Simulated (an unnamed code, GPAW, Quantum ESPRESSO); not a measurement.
# Bands by layer and vacuum level of monolayer H-WTe2, part 7 of 9

Wanted: the bands by layer, the work function or ionisation potential, and valence spectra of monolayer H-WTe2.

unnamed code, Quantum ESPRESSO 7.5 and GPAW 26.7.0; DFT, LDA, plane-wave PAW, default files, scalar-relativistic (the session's first sound run).

So far. Step 4 (Bands by layer): The largest force component on a free atom is 0.124 eV/Å. The relaxation held a dispersion term that this run leaves out, so the two needn't agree; the term doesn't enter the levels.

## 11. GPAW, plane waves

This step: DFT, LDA, PAW datasets of GPAW, plane waves, scalar-relativistic (GPAW 26.7.0).

GPAW, with its own PAW datasets and plane waves, is a further check on the main run's cell.

File run.py:

```python
import json
import numpy as np
from ase import Atoms
from ase.parallel import paropen
from gpaw import GPAW, PW, FermiDirac, Mixer, MixerDif, setup_paths

atoms = Atoms(['Te', 'W', 'Te'],
              cell=[[3.560595, 0.0, 0.0], [-1.780298, 3.083566, 0.0], [0.0, 0.0, 18.586574]],
              scaled_positions=[[0.333333, 0.666667, 0.594593], [0.0, -0.0, 0.5], [0.333333, 0.666667, 0.405407]],
              pbc=(True, True, True))
params = dict(mode=PW(420),
              xc='LDA',
              kpts={'size': (12, 12, 1), 'gamma': True},
              occupations=FermiDirac(0.02),
              nbands=-8,
              maxiter=200,
              txt='gs.txt',
              mixer=Mixer(0.05, 8, 80))
atoms.calc = calc = GPAW(**params)
atoms.get_potential_energy()
ef = calc.get_fermi_level()
nk, ns = len(calc.get_ibz_k_points()), calc.get_number_of_spins()
out = dict(free=atoms.get_potential_energy(force_consistent=True), ef=ef, nel=calc.get_number_of_electrons(), cell=atoms.cell[:], frac=atoms.get_scaled_positions(wrap=False),
           eig=[[calc.get_eigenvalues(k, s) for k in range(nk)] for s in range(ns)], forces=atoms.get_forces(apply_constraint=False))
out['v'] = calc.get_electrostatic_potential().mean(axis=(0, 1))
out['site_potential'] = calc.get_atomic_electrostatic_potentials()
dos = calc.dos(shift_fermi_level=False)
e = ef + np.arange(-30, 12, 0.05)
out['e'], out['dos'] = e - ef, dos.raw_dos(e, width=0.12)
kpts = [[0.333333, 0.333333, 0.0], [0.316667, 0.316667, 0.0], [0.3, 0.3, 0.0], [0.283333, 0.283333, 0.0], ..., [0.35, 0.3, 0.0]]  # list cut here
bands = calc.fixed_density(kpts=kpts, symmetry='off', txt='bands.txt', convergence={'bands': -2})
out['band_e'] = [[bands.get_eigenvalues(k, s) for k in range(len(kpts))] for s in range(ns)]
bands.write('bands.gpw', mode='all')
with paropen('out.json', 'w') as f:
    json.dump(out, f, default=lambda a: a.tolist())
```

Run with:

```bash
> OMP_NUM_THREADS=1 mpirun -n 4 gpaw python run.py > run.log
```

Numbers of over 12 decimals in the logs are rounded to 6 here.

Log:

```text
__  _  _
 | _ |_)|_||  |
 |__||  | ||/\| - 26.7.0

units:  Angstrom and eV
cores:  4
OpenMP: True

Versions:

Paths:

Git-hashes:

OMP_NUM_THREADS: 1

Environment variables:
  GPAW_CPUPY:          False
  GPAW_DEBUG:          False
  GPAW_MPI_BACKEND:    cgpaw
  GPAW_MPI_OPTIONS:    None
  GPAW_NO_C_EXTENSION: False
  GPAW_NO_GPU_MPI:     False
  GPAW_TRACE:          False
  GPAW_USE_GPUS:       False

Input parameters:
  mode=PW(ecut=420.0),
  kpts=MonkhorstPack(size=(12, 12, 1), gamma=True),
  maxiter=200,
  mixer=Pulay(name='pulay', nmaxold=8, beta=0.05, weight=80, sigma=0.015, g_ss=None),
  nbands=-8,
  occupations=Occupations(name='fermi-dirac', width=0.02, fixmagmom=False),
  xc=XC(name='LDA')

Diagonalizing LCAO Hamiltonian
Converting LCAO to pw mode

         Te

       W
         Te

Atoms  # Å, Bohr magnetons
|   | symbol |         x |        y |         z |    initial magnetic moments |
|---|--------|-----------|----------|-----------|-----------------------------|
| 0 |     Te | -0.000002 | 2.055712 | 11.051447 | ( 0.0000,  0.0000,  0.0000) |
| 1 |      W |  0.000000 | 0.000000 |  9.293287 | ( 0.0000,  0.0000,  0.0000) |
| 2 |     Te | -0.000002 | 2.055712 |  7.535127 | ( 0.0000,  0.0000,  0.0000) |

Unit cell  # Å
| periodic |         x |        y |         z |   lengths |     angles |
|----------|-----------|----------|-----------|-----------|------------|
|      yes |  3.560595 | 0.000000 |  0.000000 |  3.560595 |  90.000000 |
|      yes | -1.780298 | 3.083566 |  0.000000 |  3.560595 |  90.000000 |
|      yes |  0.000000 | 0.000000 | 18.586574 | 18.586574 | 120.000005 |

Number of symmetries: 2
Symmetry operations  # r_c * U_cc + t_c -> r_c
|   | kind |            matrix            |
|---|------|------------------------------|
| 0 |  E   |  1, 0, 0,  0, 1, 0,  0, 0, 1 |
| 1 |  σ   |  1, 0, 0,  0, 1, 0,  0, 0,-1 |

BZ-sampling:
  Number of BZ points: 144
  Number of IBZ points: 74

  Monkhorst-Pack size: [12, 12, 1]
  Monkhorst-Pack shift: [0.041667, 0.041667, 0.0]

K-points  # in reciprocal-cell coordinates
|     |                                coordinates |     weight |
|-----|--------------------------------------------|------------|
|   0 | ( -0.00000000,  -0.00000000,   0.00000000) | 0.00694444 |
|   1 | ( -0.00000000,   0.08333333,   0.00000000) | 0.01388889 |
|   2 | ( -0.00000000,   0.16666667,   0.00000000) | 0.01388889 |
|   3 | ( -0.00000000,   0.25000000,   0.00000000) | 0.01388889 |
|   4 | ( -0.00000000,   0.33333333,   0.00000000) | 0.01388889 |
|   5 | ( -0.00000000,   0.41666667,   0.00000000) | 0.01388889 |
|   6 | ( -0.00000000,   0.50000000,   0.00000000) | 0.00694444 |
|   7 | (  0.08333333,  -0.41666667,   0.00000000) | 0.01388889 |
|   8 | (  0.08333333,  -0.33333333,   0.00000000) | 0.01388889 |
|   9 | (  0.08333333,  -0.25000000,   0.00000000) | 0.01388889 |
| ... |                                            |            |
|  73 | (  0.50000000,   0.50000000,   0.00000000) | 0.00694444 |

Plane wave coefficients: 4038
Cutoff: 420.0 eV

Spin-components: 1 (collinear spins)
Bands:           21
Projectors:      16
Spin-degeneracy: 2
Datatype:        complex128

  Storage: CPU
  Wave functions: 98_088_480 bytes (24_522_120 per core)
  Projectors: 107_430_240 bytes (26_857_560 per core)

Parallelization:
  kpt:    4
  domain: 1
  band:   1

Density:
  Valence electrons: 26.0
  Components: 1
  Grid points: [18 18 90]
  Charge: 0.0  # |e|

Potential:
  Grid points: [18 18 90]

species:
  Te:
    name:    Tellurium
    Z:       52.0
    valence: 6
    core:    46
    charge:  0.0  # [|e|]
    file:    Te.LDA.gz
    compensation charges:
      type: gauss
      rc: 0.36  # [Å]
      lmax: 2
    cutoffs:
      filter: 2.09  # [Å]
      core: 3.17  # [Å]
    projectors
    | kind |    occ | energy [eV] | rcut [Å] |
    |------|--------|-------------|----------|
    |   5s |  2.000 |     -15.337 |    1.180 |
    |   5p |  4.000 |      -6.113 |    1.196 |
    |    s |        |      11.875 |    1.180 |
    |    p |        |      21.098 |    1.196 |
    |    d |        |       0.000 |    1.238 |

    Using partial waves for Te as LCAO basis

  W:
    name:    Tungsten
    Z:       74.0
    valence: 14
    core:    60
    charge:  0.0  # [|e|]
    file:    W.LDA.gz
    compensation charges:
      type: gauss
      rc: 0.40  # [Å]
      lmax: 2
    cutoffs:
      filter: 2.36  # [Å]
      core: 3.02  # [Å]
    projectors
    | kind |    occ | energy [eV] | rcut [Å] |
    |------|--------|-------------|----------|
    |   5s |  2.000 |     -79.053 |    1.344 |
    |   6s |  2.000 |      -5.886 |    1.344 |
    |   5p |  6.000 |     -43.417 |    1.355 |
    |   6p |  0.000 |      -1.469 |    1.355 |
    |   5d |  4.000 |      -4.693 |    1.228 |
    |    d |        |      22.518 |    1.228 |

    Using partial waves for W as LCAO basis

Reference energy: -807791.098500  # eV

eigensolver:
  PPCG
  Converge bands: occupied
  niter=2

density mixing:
  Pulay-Mixer
  Linear mixing parameters: 0.05
  Old densities: 8
  Fourier metric: weight=80, sigma=0.015

occupation numbers:
  Fermi-Dirac:
    width: 0.0200  # eV

poisson solver:
  ecut: 3360.0  # eV

xc functional:
  name: None

convergence criteria:
- Maximum [total energy] change in last 3 cyles: 0.0005 eV / valence electron
- Maximum integral of absolute [dens]ity change: 0.0001 electrons / valence electron
- Maximum integral of absolute [eigenst]ate change: 4e-08 eV^2 / valence electron
maximum number of iterations: 200

SCF iterations
|iter     |      energy | eigst |  dens |
|---------|-------------|-------|-------|
|iter:   1|  -21.000554 | -0.04 |       |
|iter:   2|  -20.915224 | -1.63 | -1.18 |
|iter:   3|  -20.775994 | -2.29 | -1.23 |
|iter:   4|  -20.690675 | -2.29 | -1.34 |
|iter:   5|  -20.684640 | -2.94 | -1.66 |
|iter:   6|  -20.679834c| -3.16 | -1.85 |
|iter:   7|  -20.680924c| -3.49 | -2.45 |
|iter:   8|  -20.679741c| -3.69 | -2.52 |
|iter:   9|  -20.679677c| -4.88 | -3.10 |
|iter:  10|  -20.679678c| -5.47 | -3.45 |
|iter:  11|  -20.679675c| -5.98 | -3.74 |
|iter:  12|  -20.679675c| -6.36 | -4.10c|
|iter:  13|  -20.679675c| -6.89 | -4.56c|
|iter:  14|  -20.679675c| -7.24 | -4.91c|
|iter:  15|  -20.679675c| -7.58c| -5.10c|

Converged in 15 steps
Energy contributions relative to reference atoms: (reference = -807791.098500)

Energy contributions:
  Kinetic:          23.015742
  Coulomb:         -22.669950
  Zero:              0.039382
  External:          0.000000
  Xc:              -21.064848
  Entropy:          -0.000000
  Spinorbit:         0.000000
  ----------------------------
  Free energy:     -20.679675
  Extrapolated:    -20.679675

dipole moment: (-12.366248, -8.155439, -0.000517)  # |e|*Ang

Fermi level: 0.190
Eigenvalues  # (at kpt = [-0.000, -0.000, 0.000])
| band index |      eig [eV] | occ [0-2] |
|------------|---------------|-----------|
|          0 |       -73.895 |     2.000 |
|        ... |               |           |
|          5 |       -12.051 |     2.000 |
|          6 |        -5.795 |     2.000 |
|          7 |        -2.281 |     2.000 |
|          8 |        -2.281 |     2.000 |
|          9 |        -2.010 |     2.000 |
|         10 |        -1.295 |     2.000 |
|         11 |        -1.295 |     2.000 |
|         12 |        -0.610 |     2.000 |
|         13 |         2.835 |     0.000 |
|         14 |         2.835 |     0.000 |
|         15 |         3.177 |     0.000 |
|         16 |         3.177 |     0.000 |
|         17 |         3.889 |     0.000 |
|         18 |         4.474 |     0.000 |
|         19 |         4.951 |     0.000 |
|         20 |         5.640 |     0.000 |

Gap: 0.950 eV
Transition (v -> c):
  (s=0, k=52, n=12, [0.33, 0.33, 0.00]) -> (s=0, k=52, n=13, [0.33, 0.33, 0.00])
No difference between direct/indirect transitions

Forces  # eV/Ang
|        x |        y |        z |
|----------|----------|----------|
|  0.00001 | -0.00001 |  0.01817 |  # Te   0
| -0.00003 |  0.00002 |  0.00000 |  # W    1
|  0.00001 | -0.00001 | -0.01817 |  # Te   2

```

This step gave:

- free energy: -20.68 eV
- Fermi energy: 0.1897 eV
- gap on the k-mesh: 0.9498 eV
- ionisation potential, upper face: 5.102 eV
- upper vacuum level less the lowest empty level (Kohn–Sham affinity): 4.152 eV
- ionisation potential, lower face: 5.102 eV

A(k,E), total over k along the path and E. Zero: valence-band maximum.

Ten even steps from '_' (0.02 eV⁻¹) to '@' (4.98 eV⁻¹), each cell a mean:
```
__________....::--::..--++--..::--::..__..------++++--..____
::________________::**@@%%@@##==..____..--::--------::__..::
::==--::::......--++++..__..++++====--::____________::++==::
::::------==++****--__________::==------::::--------::....::
____::====------..________________::----====----------..____
::::..____..__________________________________________::--::
____________________________________________________________
::::__________________________________________________..::--
__..::----::::::------------------..______..::::----::::..__
________::--====----==******++==--==++++++++====::__________
..::::::::__..::--==--::::::::==++++++====------====::::::..
....______::::::====**%%%%%%##==::::--::..........::::......
______..--..::----==--......--==--..__..::------::::::..____
++++++++------::::..__________..----..__________..::--++++++
..::==--::--::::..________________::::::..::::::--------::..
--::__..====--..____________________::==++::____________::--
::::--::..----::__________________..--::..::::::::::::::::::
====----::____..::::__________..::::__..::____........::====
__________________..::::--::::..________..::..____..::::..__
____________________________________________::::::..________
____________________________________________________________
____________________________________________________________
```
Columns: k along the path (Å⁻¹) from 0 to 2.78; rows upwards: E (eV) from -7.22 to 3.84.

Peaks of A(k,E) at the labelled points: for each region the eleven nearest the zero at most, each over 6 % of that point's highest, and the highest may be left out; weight and spread sum the levels within three half widths or 0.3 eV, so near peaks share levels. Peaks of the spectral function, the first 40 of 76 rows:

```tsv
point	weight on	E (eV)	A (1/eV)	weight near the peak	rms spread of levels (eV)
K	total	-4.96	3.749	2	0.116
K	total	-4.74	3.783	2	0.116
K	total	-4.04	3.344	1	0
K	total	-3.1	5.202	2	0.049
K	total	-1.68	3.238	1	0
K	total	0	3.249	1	0
K	total	0.96	3.25	1	0
K	total	2.32	3.311	1	0
K	total	2.92	3.289	1	0
K	top	-4.96	0.97	0.502	0.116
K	top	-4.74	0.921	0.502	0.116
K	top	-4.04	0.87	0.259	0
K	top	-3.08	1.69	0.643	0.049
K	top	-1.68	0.921	0.285	0
K	top	0	0.366	0.112	0
K	top	2.32	0.932	0.288	0
K	top	2.92	0.395	0.114	0
K	middle	-4.96	0.291	0.184	0.113
K	middle	-4.74	0.418	0.184	0.113
K	middle	-4.04	0.517	0.155	0
K	middle	-3.16	1.011	0.32	0.019
K	middle	-1.68	0.486	0.148	0
K	middle	0	1.966	0.609	0
K	middle	0.96	2.151	0.668	0
K	middle	2.32	0.751	0.216	0
K	middle	2.92	1.734	0.539	0
Γ	total	-5.5	3.191	1	0
Γ	total	-1.98	6.789	3	0.128
Γ	total	-1.72	4.094	3	0.128
Γ	total	-1	6.557	2	0
Γ	total	-0.32	3.369	1	0
Γ	total	3.12	6.885	2	0
Γ	total	3.46	6.946	2	0
Γ	top	-5.5	0.795	0.249	0
Γ	top	-1.98	0.805	0.54	0.132
Γ	top	-1.72	1.163	0.54	0.132
Γ	top	-1	1.054	0.318	0
Γ	top	-0.32	0.723	0.217	0
Γ	top	3.12	2.334	0.675	0
Γ	top	3.46	2.496	0.723	0
```

From the valence-band maximum. Planar mean, electrostatic potential against z:

```tsv
z (Å)	planar mean, electrostatic potential (eV)
0	5.10
1	5.10
2	5.10
3	5.10
4	5.10
5	5.05
6	4.20
7	-7.56
8	-10.7
9	-14.0
10	-5.81
11	-19.7
12	0.586
13	4.82
14	5.09
15	5.10
16	5.10
17	5.10
18	5.10
```

The DOS has structure finer than the step of the table below, so its rows give means over 0.5 eV, whole bins alone (the curve runs from -14.3 to 4.88 eV). Peaks (eV: height): -11.02: 3.36, -3.52: 3.76, -1.52: 6.94, -0.52: 3.70, 1.98: 5.04, 2.38: 4.35, 3.98: 3.98.

DOS against E, zero at the valence-band maximum; means over each step:

```tsv
E (eV)	DOS (states/eV/cell)
-14.0	0
-13.5	0.00171
-13.0	0.340
-12.5	0.578
-12.0	0.728
-11.5	1.70
-11.0	2.69
-10.5	1.93
-10.0	0.0311
-9.5	0
-9.0	0
-8.5	0
-8.0	0
-7.5	0
-7.0	0
-6.5	0
-6.0	0.258
-5.5	1.23
-5.0	1.80
-4.5	2.36
-4.0	1.99
-3.5	2.71
-3.0	2.52
-2.5	2.72
-2.0	1.75
-1.5	4.26
-1.0	2.81
-0.5	3.17
0.0	0.423
0.5	0.00187
1.0	0.220
1.5	2.51
2.0	3.77
2.5	3.26
3.0	1.71
3.5	1.97
4.0	2.95
4.5	1.86
```

Levels are drawn here with a half width of 0.1 eV, so heights of A(k,E) don't compare between steps with other widths.

(Continued in part 8 of 9.)

[Logs are printed without paths, hosts, clocks, repeated set-up lines and the standing remarks that a program may print on its own settings, such as how far it seeks lower states.]

[Hosts, paths, dates, database ids (printed as entryN), source tags and the programs' standing remarks are cut or masked in the printed files.]

[Maps of the electrostatic potential energy from the unnamed code leave out the sawtooth potential of an applied field or a dipole correction, so their vacuum need not be flat; work functions include it.]
